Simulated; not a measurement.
# The substitutional impurity As_O in GaBO3 (R-3c) at charge −1, part 2 of 2

How does the lattice of GaBO3 (R-3c) respond to As_O at charge −1, and which states lie at the filling edge? The model is a cell of 80 host atoms with 1 O taken out and 1 As put in.

Plane-wave PAW DFT, PBEsol and LDA; relaxation and single points of a defect supercell at fixed charge in a uniform background.

So far. Step 2 (Geometry, PBEsol): Among the atoms that came to bonding distance: B44–As46 2.11 Å (from 2.86).

## (3) Single point

Level of this step: plane-wave PAW DFT, PBEsol; single point of a charged defect supercell on the structure relaxed with PBEsol.

This run also reports how far each state near the gap is spread.

Input file qm1.point/input.yaml:

```yaml
crystal:
  checkpoint: "../qm1.relax.run"
  host: checkpoint
total_charge: -1
basis:
  ecutwfc: 420
  xc_grid: 2
hamiltonian:
  xc: pbesol
kpoints:
  mp_grid: { grid: [1, 1, 1], shift: [0.25, 0.25, 0.25] }
scf:
  occupations: { method: fixed }
  max_iter: 100
output:
  forces: true
  eigenvalues: true
  charged_corrections:
    epsilon: [3.9, 3.9, 3.48]
    static_epsilon: [10.39, 10.39, 11.08]
    defect_position: [0.625, 0.474446, 0.275554]
  eigenstates: { localisation: true }
  populations: true
  band_densities: [{ bands: [v1, v1] }, { bands: [c1, c1] }]
  write_density: true
  write_potential: true
  volumetric_format: npy
  elf: true
checkpoint:
  read: "../qm1.relax.run"
  write: "../qm1.point.run"
  compress: false
  write_wavefunctions: false
  write_every: 100000
```

Command:

```
> dft run input.yaml --threads 4 --pin off --max-ram 6594MiB --backend cpu --events-out ev --progress --plain --runs-dir out
```

Numbers of over 12 decimals in the logs are rounded to 6 here.

Output:

```text
[...]
crystal.checkpoint: the structure is that of <dir>, a `relax` run, at its step 11: its result, under pbesol at a charge of -1 e; 80 atoms read, 0 with a starting moment; crystal.structure_sha256 for this input is
[...]
Crystal: 80 atoms, lattice volume = 688.139 Å³
Basis set: ecut = 420 eV, 13447 PW (Γ), exchange–correlation on 150×150×150 points (8 copies of the dense FFT grid, shifted against one another)
Bands: 357, of which v1, the nominal top of the filled ones, is band 277 counted from 1 (276 counted from 0)
Symmetry: 1 space group operations
[...]
k-points: 1
[...]
Stability of the state it starts from, as read at its close in the unpolarized treatment: not read negative (Ritz values of 1 − χ₀K, real part plus size of imaginary part, from 1.0 to 1.4, by its mixing steps under no symmetry)
[...]
SCF iter   1: F=—  HF=-93541.858121 eV  |F-HF|=—  |Δ(HF+E_count)|=         —  Δρ=1.72e-6  dr2=1.69e-8  ethr=9.63e-12  ⟨swp⟩=3.0  Hψ=864  notcnv=0
[...]
SCF iter   2: F=-93541.858121 eV  HF=-93541.858121 eV  |F-HF|=2.76e-10  |Δ(HF+E_count)|=   2.49e-9  Δρ=7.02e-7  dr2=3.81e-9  ethr=3.05e-12  ⟨swp⟩=8.0  Hψ=1801  notcnv=0
SCF 1 converged in 2 iterations: F = -93541.858121 eV  dr2 = 3.81e-9
[...]
SCF converged after 2 iterations
Free energy (F): -93541.858121 eV
[...]
Internal energy: -93541.858121 eV  (E = F + TS)
E sigma→0 (E₀):  -93541.858121 eV
Fermi energy:    10.072992 eV
[...]
--- Forces (eV/Å), atoms counted from 1 ---
  atom   1  Ga    -0.00092650     0.00618453     0.00381205
  atom   2  Ga    -0.00035047     0.00116993    -0.00036197
  [... 1 atom left out ...]
  atom   4  B     -0.01437033     0.00278574     0.00338339
  [... 20 atoms left out ...]
  atom  25  O     -0.00597579    -0.00129790     0.00232990
  [... 1 atom left out ...]
  atom  27  O      0.00223293     0.00375945     0.00097917
  atom  28  O      0.00505441    -0.00108231    -0.00249515
  [... 12 atoms left out ...]
  atom  41  Ga    -0.01774872    -0.01332918    -0.01668412
  [... 2 atoms left out ...]
  atom  44  B      0.00679702    -0.00831193     0.01068686
  [... 1 atom left out ...]
  atom  46  As     0.01238257     0.00141955     0.00069772
  [... 16 atoms left out ...]
  atom  63  B     -0.00372225    -0.00659437    -0.00180928
  [... 8 atoms left out ...]
  atom  72  Ga    -0.00653679     0.00132490    -0.00534544
  [... 4 atoms left out ...]
  atom  77  O      0.00501472     0.00818930     0.00049594
  [... 3 atoms left out ...]
  max |Σ_I F_I| component: 7.07e-5 eV/Å
[...]
F Makov-Payne    = n/a  (the rows are of the electrons' constant alone; dft place-levels tells what screens the charge)
[...]
--- Band table (eV) ---
[...]
--- Löwdin populations: 80 sites ---
  site symbol       q [e]
     0     Ga     11.9758
     1     Ga     11.9743
  [... 1 atom left out ...]
     3      B      2.4188
  [... 20 atoms left out ...]
    24      O      6.4811
  [... 1 atom left out ...]
    26      O      6.5001
    27      O      6.4947
  [... 12 atoms left out ...]
    40     Ga     12.1784
  [... 2 atoms left out ...]
    43      B      2.6264
  [... 1 atom left out ...]
    45     As     14.7763
  [... 16 atoms left out ...]
    62      B      2.6945
  [... 8 atoms left out ...]
    71     Ga     12.1884
  [... 4 atoms left out ...]
    76      O      6.4698
  [... 3 atoms left out ...]
  spilling = 0.004499 (of n_electrons = 554.000000)
--- Band densities, each state counted as filled ---
  window                                       electrons  max residual (eV)  cut levels
  bands: [v1, v1]                               2.000000             1.4e-9           0
  bands: [c1, c1]                               2.000000             1.4e-4           0
```

Wall time 16 s (4 threads of Arm Neoverse V2, shared host); peak memory 1.6 GiB; 59 s of CPU time.

States next to the filling edge at the first k-point, on the run's own zero (eigenstates.tsv). The participation number counts the atoms that a state is spread over, of 80; bands count from 0.

```csv
spin,band,energy (eV),occupation,participation,largest share on,share
both,271,7.949,2.00,13.7,O76,0.17
both,272,8.049,2.00,10.5,O45,0.23
both,273,8.083,2.00,6.8,O59,0.34
both,274,9.335,2.00,9.3,As46,0.25
both,275,9.458,2.00,8.7,As46,0.22
both,276,10.073,2.00,7.0,As46,0.31
both,277,12.292,0.00,62.9,Ga22,0.04
both,278,12.688,0.00,57.9,B63,0.05
both,279,13.410,0.00,19.6,B63,0.19
both,280,13.675,0.00,41.2,Ga22,0.10
both,281,13.750,0.00,56.7,Ga62,0.04
```

Under PBEsol at one point at (¼, ¼, ¼), the highest filled state is spread over 7 of 80 atoms, and the lowest empty one, 2.22 eV above it, is spread over 63 of 80 atoms.

Valence electrons by atom (Löwdin), nearest atoms first, with the excess over far atoms of the same element, which can also hold differences between inequivalent host sites (the log counts sites from 0):

| atom | distance from the centre (Å) | electrons | excess |
| --- | --- | --- | --- |
| As46 | 0.52 | 14.776 | - |
| B63 | 1.63 | 2.694 | 0.273 |
| Ga41 | 2.22 | 12.178 | 0.202 |
| Ga72 | 2.27 | 12.188 | 0.212 |
| O25 | 2.48 | 6.481 | -0.014 |
| O77 | 2.58 | 6.470 | -0.025 |
| B44 | 2.62 | 2.626 | 0.205 |
| O28 | 2.66 | 6.495 | 0.000 |

Smooth density of the highest filled band in the ab plane at fractional z = 0.276, through the centre, with atoms of Ga and O and As within 0.45 Å of it.

Values in Å⁻³, 13 rows by 16 columns, each cell a mean:
```
0.00 0.00 0.01 0.00 0.00 0.00 0.00 0.00 0.00 0.00 0.00 0.00 0.00 0.00 0.00 0.00
0.00 0.00 0.00 0.00 0.00 0.00 0.00 0.00 0.00 0.00 0.00 0.00 0.00 0.00 0.00 0.00
0.00 0.00 0.00 0.00 0.00 0.00 0.00 0.00 0.00 0.00 0.00 0.00 0.00 0.00 0.00 0.00
0.00 0.00 0.00 0.00 0.00 0.00 0.00 0.00 0.00 0.00 0.00 0.00 0.00 0.00 0.00 0.00
0.00 0.00 0.00 0.00 0.00 0.00 0.00 0.00 0.01 0.00 0.00 0.00 0.00 0.00 0.00 0.00
0.00 0.00 0.00 0.00 0.00 0.00 0.00 0.01 0.03 0.03 0.01 0.01 0.01 0.03 0.04 0.01
0.00 0.03 0.03 0.01 0.00 0.00 0.01 0.00 0.03 0.08 0.03 0.08 0.08 0.06 0.05 0.03
0.00 0.00 0.01 0.00 0.00 0.00 0.00 0.00 0.01 0.04 0.04 0.03 0.24 0.11 0.02 0.00
0.00 0.00 0.00 0.00 0.00 0.00 0.00 0.00 0.00 0.01 0.02 0.01 0.08 0.09 0.03 0.00
0.01 0.00 0.00 0.00 0.00 0.00 0.00 0.00 0.00 0.00 0.00 0.00 0.00 0.01 0.01 0.00
0.00 0.00 0.00 0.00 0.00 0.00 0.00 0.00 0.00 0.00 0.00 0.00 0.00 0.00 0.00 0.00
0.00 0.00 0.00 0.00 0.00 0.00 0.00 0.00 0.00 0.00 0.00 0.00 0.00 0.00 0.00 0.00
0.00 0.00 0.00 0.00 0.00 0.00 0.00 0.00 0.00 0.00 0.00 0.00 0.00 0.00 0.00 0.00
```
Columns run along a (10.8 Å), rows up along b (10.8 Å). Atoms in or near the plane, at fractional coordinates: Ga at (0.23, 0.25), O at (0.13, 0.48), O at (0.37, 0.03), Ga at (0.25, 0.75), O at (0.12, 0.98), O at (0.38, 0.52), Ga at (0.75, 0.23), As at (0.67, 0.44), O at (0.88, 0.02), Ga at (0.75, 0.75), O at (0.62, 0.98), O at (0.90, 0.54).

Smooth density of the lowest empty band in the ab plane at fractional z = 0.276, through the centre, with atoms of Ga and O and As within 0.45 Å of it.

Values in units of 1e-2 Å⁻³, 13 rows by 16 columns, each cell a mean:
```
 0.1  1.2  2.4  0.2  0.1  0.1  0.1  0.0  0.0  0.8  2.2  0.3  0.1  0.1  0.1  0.1
 0.1  0.2  0.4  0.2  0.1  0.3  0.3  0.1  0.1  0.2  0.3  0.2  0.1  0.2  0.3  0.1
 0.0  0.2  1.0  0.8  0.9  0.3  0.2  0.1  0.0  0.1  0.9  0.6  0.7  0.2  0.1  0.1
 0.0  0.1  0.3  0.4 -0.1  1.0  0.1  0.0  0.0  0.0  0.3  0.1 -0.2  0.9  0.1  0.1
 0.2  0.2  0.1  0.3  1.0  1.1  0.3  0.0  0.0  0.1  0.1  0.3  0.8  0.9  0.4  0.1
 0.0  0.1  0.1  0.0  0.1  0.3  0.1  0.0  0.1  0.2  0.2  0.1  0.0  0.2  0.2  0.1
 0.1  0.9  1.4  0.1  0.0  0.3  0.0  0.0  0.1  0.8  0.3  0.2  0.1  0.2  0.1  0.1
 0.2  0.3  1.0  0.3  0.0  0.2  0.2  0.1  0.1  0.2  0.5  0.2  0.2  0.0  0.1  0.2
 0.1  0.5  1.0  0.8  0.3  0.1  0.2  0.2  0.1  0.1  0.1  0.2  0.1  0.0  0.1  0.1
 0.0  0.1  0.8 -1.3  0.6  0.4  0.0  0.0  0.0  0.0  0.3  0.2  0.3  0.1  0.0  0.0
 0.1  0.0  0.1  0.7  1.0  1.0  0.2  0.0  0.1  0.0  0.1  0.3  0.4  0.7  0.2  0.1
 0.1  0.1  0.1  0.1  0.2  0.3  0.2  0.1  0.1  0.1  0.1  0.2  0.3  0.4  0.3  0.2
 0.1  0.4  0.2  0.0  0.1  0.3  0.1  0.0  0.0  0.3  0.2  0.0  0.0  0.2  0.1  0.1
```
Columns run along a (10.8 Å), rows up along b (10.8 Å). Atoms in or near the plane, at fractional coordinates: Ga at (0.23, 0.25), O at (0.13, 0.48), O at (0.37, 0.03), Ga at (0.25, 0.75), O at (0.12, 0.98), O at (0.38, 0.52), Ga at (0.75, 0.23), As at (0.67, 0.44), O at (0.88, 0.02), Ga at (0.75, 0.75), O at (0.62, 0.98), O at (0.90, 0.54).

Electrostatic potential energy in the ab plane at fractional z = 0.276, through the centre, with atoms of Ga and O and As within 0.45 Å of it. With pseudopotentials it is smooth inside the atoms' cores, unlike the true potential.

Values in eV, 13 rows by 16 columns, each cell a mean:
```
 13  -8 -25   4  13   1  -9  10  13  -8 -25   4  13  -2 -14   9
 11  10   0   4  13  12   8   7  11  10   1   5  13  12   6   6
 10   9  -5 -11  -3  11  13  13  11   9  -5 -11  -2  11  13  11
 13  11   6 -10 -12  -2  12  14  14  12   6 -10 -12  -2  12  14
 12  13  13   8  -3  -2  10  13  13  13  13   8  -3  -1  10  13
 10   0   9  14   9  -6   8  13  11   3   4  11  11  -5   5  13
 12 -17 -22   7  12 -12 -18  11  12  -1   7   3   7  -3 -17  10
 13   8 -11  -1  13  10  -1   6  12   9   3   9  -1   6   0   8
 11   8  -5  -3   9  13  11   9  10  10   2  -3   1  11  10   9
 11   9  -5 -12  -9   8  14  13  10   8  -6 -12  -4  10  14  14
 14  13  10  -4 -11  -2  12  13  13  12   7  -9 -13  -1  12  14
 12  12  13  12   5   4  11  13  11  11  13  10   1   2  11  13
  8 -17   0  14   6 -21   0  14   8 -17  -1  13   7 -17   2  13
```
Columns run along a (10.8 Å; values clipped at the 3rd and 97th percentile), rows up along b (10.8 Å). Atoms in or near the plane, at fractional coordinates: Ga at (0.23, 0.25), O at (0.13, 0.48), O at (0.37, 0.03), Ga at (0.25, 0.75), O at (0.12, 0.98), O at (0.38, 0.52), Ga at (0.75, 0.23), As at (0.67, 0.44), O at (0.88, 0.02), Ga at (0.75, 0.75), O at (0.62, 0.98), O at (0.90, 0.54).

## (4) Single point on the relaxed structure, LDA

LDA on the same structure is run to see how far the result rests on the functional, though not on the errors that semilocal functionals share. This run also reports how far each state near the gap is spread.

qm1.lda/input.yaml, as its differences from qm1.point/input.yaml of step 3:

```diff
@@ -8,3 +8,3 @@
 hamiltonian:
-  xc: pbesol
+  xc: lda
 kpoints:
@@ -12,3 +12,3 @@
 scf:
-  occupations: { method: fixed }
+  occupations: { method: fermi_dirac, width: 0.01 }
   max_iter: 100
@@ -27,6 +27,4 @@
   volumetric_format: npy
-  elf: true
 checkpoint:
-  read: "../qm1.relax.run"
-  write: "../qm1.point.run"
+  write: "../qm1.lda.run"
   compress: false
```

Output:

```text
[...]
Crystal: 80 atoms, lattice volume = 688.139 Å³
Basis set: ecut = 420 eV, 13447 PW (Γ), exchange–correlation on 150×150×150 points (8 copies of the dense FFT grid, shifted against one another)
Bands: 357, of which v1, the nominal top of the filled ones, is band 277 counted from 1 (276 counted from 0)
Symmetry: 1 space group operations
[...]
k-points: 1
[...]
SCF iter   1: F=—  HF=-92619.855951 eV  |F-HF|=—  |Δ(HF+E_count)|=         —  Δρ=2.17e-2  dr2=2.53e0  ethr=1.77e-3  ⟨swp⟩=6.0  Hψ=1261  notcnv=0  defer=58
[...]
SCF iter   9: F=-92619.032890 eV  HF=-92619.032890 eV  |F-HF|=5.35e-8  |Δ(HF+E_count)|=   6.61e-8  Δρ=2.69e-6  dr2=4.17e-8  ethr=1.81e-11  ⟨swp⟩=18.0  Hψ=2837  notcnv=0
SCF 1 converged in 9 iterations: F = -92619.032890 eV  dr2 = 4.17e-8
[...]
SCF converged after 9 iterations
Free energy (F): -92619.032890 eV
[...]
[... 3 atoms left out ...]
  max |Σ_I F_I| component: 8.25e-5 eV/Å
[...]
--- Band table (eV) ---
[...]
--- Löwdin populations: 80 sites ---
  site symbol       q [e]
     0     Ga     12.0018
     1     Ga     12.0000
  [... 1 atom left out ...]
     3      B      2.4283
  [... 20 atoms left out ...]
    24      O      6.4699
  [... 1 atom left out ...]
    26      O      6.4888
    27      O      6.4829
  [... 12 atoms left out ...]
    40     Ga     12.1996
  [... 2 atoms left out ...]
    43      B      2.6331
  [... 1 atom left out ...]
    45     As     14.7691
  [... 16 atoms left out ...]
    62      B      2.6980
  [... 8 atoms left out ...]
    71     Ga     12.2101
  [... 4 atoms left out ...]
    76      O      6.4586
  [... 3 atoms left out ...]
  spilling = 0.004516 (of n_electrons = 554.000000)
--- Band densities, each state counted as filled ---
  window                                       electrons  max residual (eV)  cut levels
  bands: [v1, v1]                               2.000000             1.5e-9           0
  bands: [c1, c1]                               2.000000             2.7e-4           0
[key lines of the parts left out:]
Fermi energy:    10.928308 eV
```

The job ended after 27 s (4 threads; peak memory 1.6 GiB).

Reading the cycles: dr2 is the Hartree energy of the density residual (eV), the measure of convergence; HF is the Harris–Foulkes estimate of the energy, which meets the free energy F at convergence.

Under LDA at one point at (¼, ¼, ¼) the largest force component on this structure is 0.22 eV/Å, so it isn't at rest in these settings.

Under LDA at one point at (¼, ¼, ¼), the highest filled state is spread over 7 of 80 atoms, and the lowest empty one, 2.19 eV above it, is spread over 62 of 80 atoms.

Smooth density of the highest filled band in the ab plane at fractional z = 0.276, through the centre, with atoms of Ga and O and As within 0.45 Å of it.

Ten even steps from '_' (-0.01 Å⁻³) to '@' (0.28 Å⁻³), each cell a mean:
```
____________________________________________________________
____________________________________________________________
____________________________________________________________
____________________________________________________________
____________________________________________________________
____________________________________________________________
____________________________________________________________
____________________________________________________________
____________________________________________________________
______________________________....__________________..______
______________________________..::::____....____::....::..__
____....______________________..::--::....--::....==::::::..
____..::....____________________..----..__::**==............
__________________________________..::::____**@@**::________
____________________________________........==%%##++::______
______________________________________..____..--==--::..____
________________________________________________......______
____________________________________________________________
____________________________________________________________
____________________________________________________________
____________________________________________________________
____________________________________________________________
____________________________________________________________
____________________________________________________________
```
Columns run along a (10.8 Å), rows up along b (10.8 Å). Atoms in or near the plane, at fractional coordinates: Ga at (0.23, 0.25), O at (0.13, 0.48), O at (0.37, 0.03), Ga at (0.25, 0.75), O at (0.12, 0.98), O at (0.38, 0.52), Ga at (0.75, 0.23), As at (0.67, 0.44), O at (0.88, 0.02), Ga at (0.75, 0.75), O at (0.62, 0.98), O at (0.90, 0.54).

From the caveats of place-levels on the PBEsol run of this state at one point at (¼, ¼, ¼), each cut to its opening words:

- charge −1: how wide its charge is, is not read beside other atoms or cores, and a band state would take no correction
- charge −1: its displacements don't fall off away from the defect: farther atoms stand 0.054 Å off the host's places

## (5) Results

- charge: −1
- total moment: none, the run has no spin polarisation
- energy gained in the first finished relaxation of this state as set up: 15.26 eV, from the randomly displaced start
- largest displacement from the ideal sites (PBEsol): 0.53 Å
- neighbours of As46 (PBEsol): B 1.91, B 2.11, Ga 2.20, Ga 2.23, O 2.61, O 2.63, O 2.63, O 2.65 Å
- correction by place-levels, image charge and alignment (PBEsol): -0.09 eV
- move of As46 off its site: 0.53 Å
- highest filled state at the first k-point (PBEsol, one point at (¼, ¼, ¼)): spread over 7 of 80 atoms
- lowest empty state at the first k-point (PBEsol, one point at (¼, ¼, ¼)): 2.22 eV above it, spread over 63 of 80 atoms
- highest filled state at the first k-point (LDA, one point at (¼, ¼, ¼)): spread over 7 of 80 atoms
- lowest empty state at the first k-point (LDA, one point at (¼, ¼, ¼)): 2.19 eV above it, spread over 62 of 80 atoms

In words: At charge −1 the cell relaxes by 15.26 eV from its start (a figure that depends in part on that start) in its first finished relaxation; after the last one (PBEsol) atoms stand up to 0.53 Å from the ideal sites; at the first k-point (PBEsol, one point at (¼, ¼, ¼)) the highest filled state is spread over 7 of 80 atoms and the lowest empty one lies 2.22 eV above it. place-levels (PBEsol) holds charge −1 at 0 μB, and puts (0/−1) at 2.97 eV above the valence top, with a gap of 4.16 eV. The energy fell by 15.264 eV from the randomly displaced start; against the sites as typed, As46 ends farthest off, by 0.53 Å, once the mean shift is taken out. Limits (PBEsol results): one k-point off the zone centre stands for the whole zone; PBEsol makes the gap too small and tends to spread out bound carriers.

[Logs are printed without paths, hosts, clocks, repeated set-up lines and the standing remarks that a program may print on its own settings, such as how far it seeks lower states.]

[Hosts, paths, dates, database ids (printed as entryN), source tags and the programs' standing remarks are cut or masked in the printed files.]

[A defect's name tells the site on which it was built; relaxed atoms can leave that site.]

[For some hosts the program warned that the k-mesh of the response run may be too coarse for force constants and the static dielectric constant; such warnings are not shown here.]
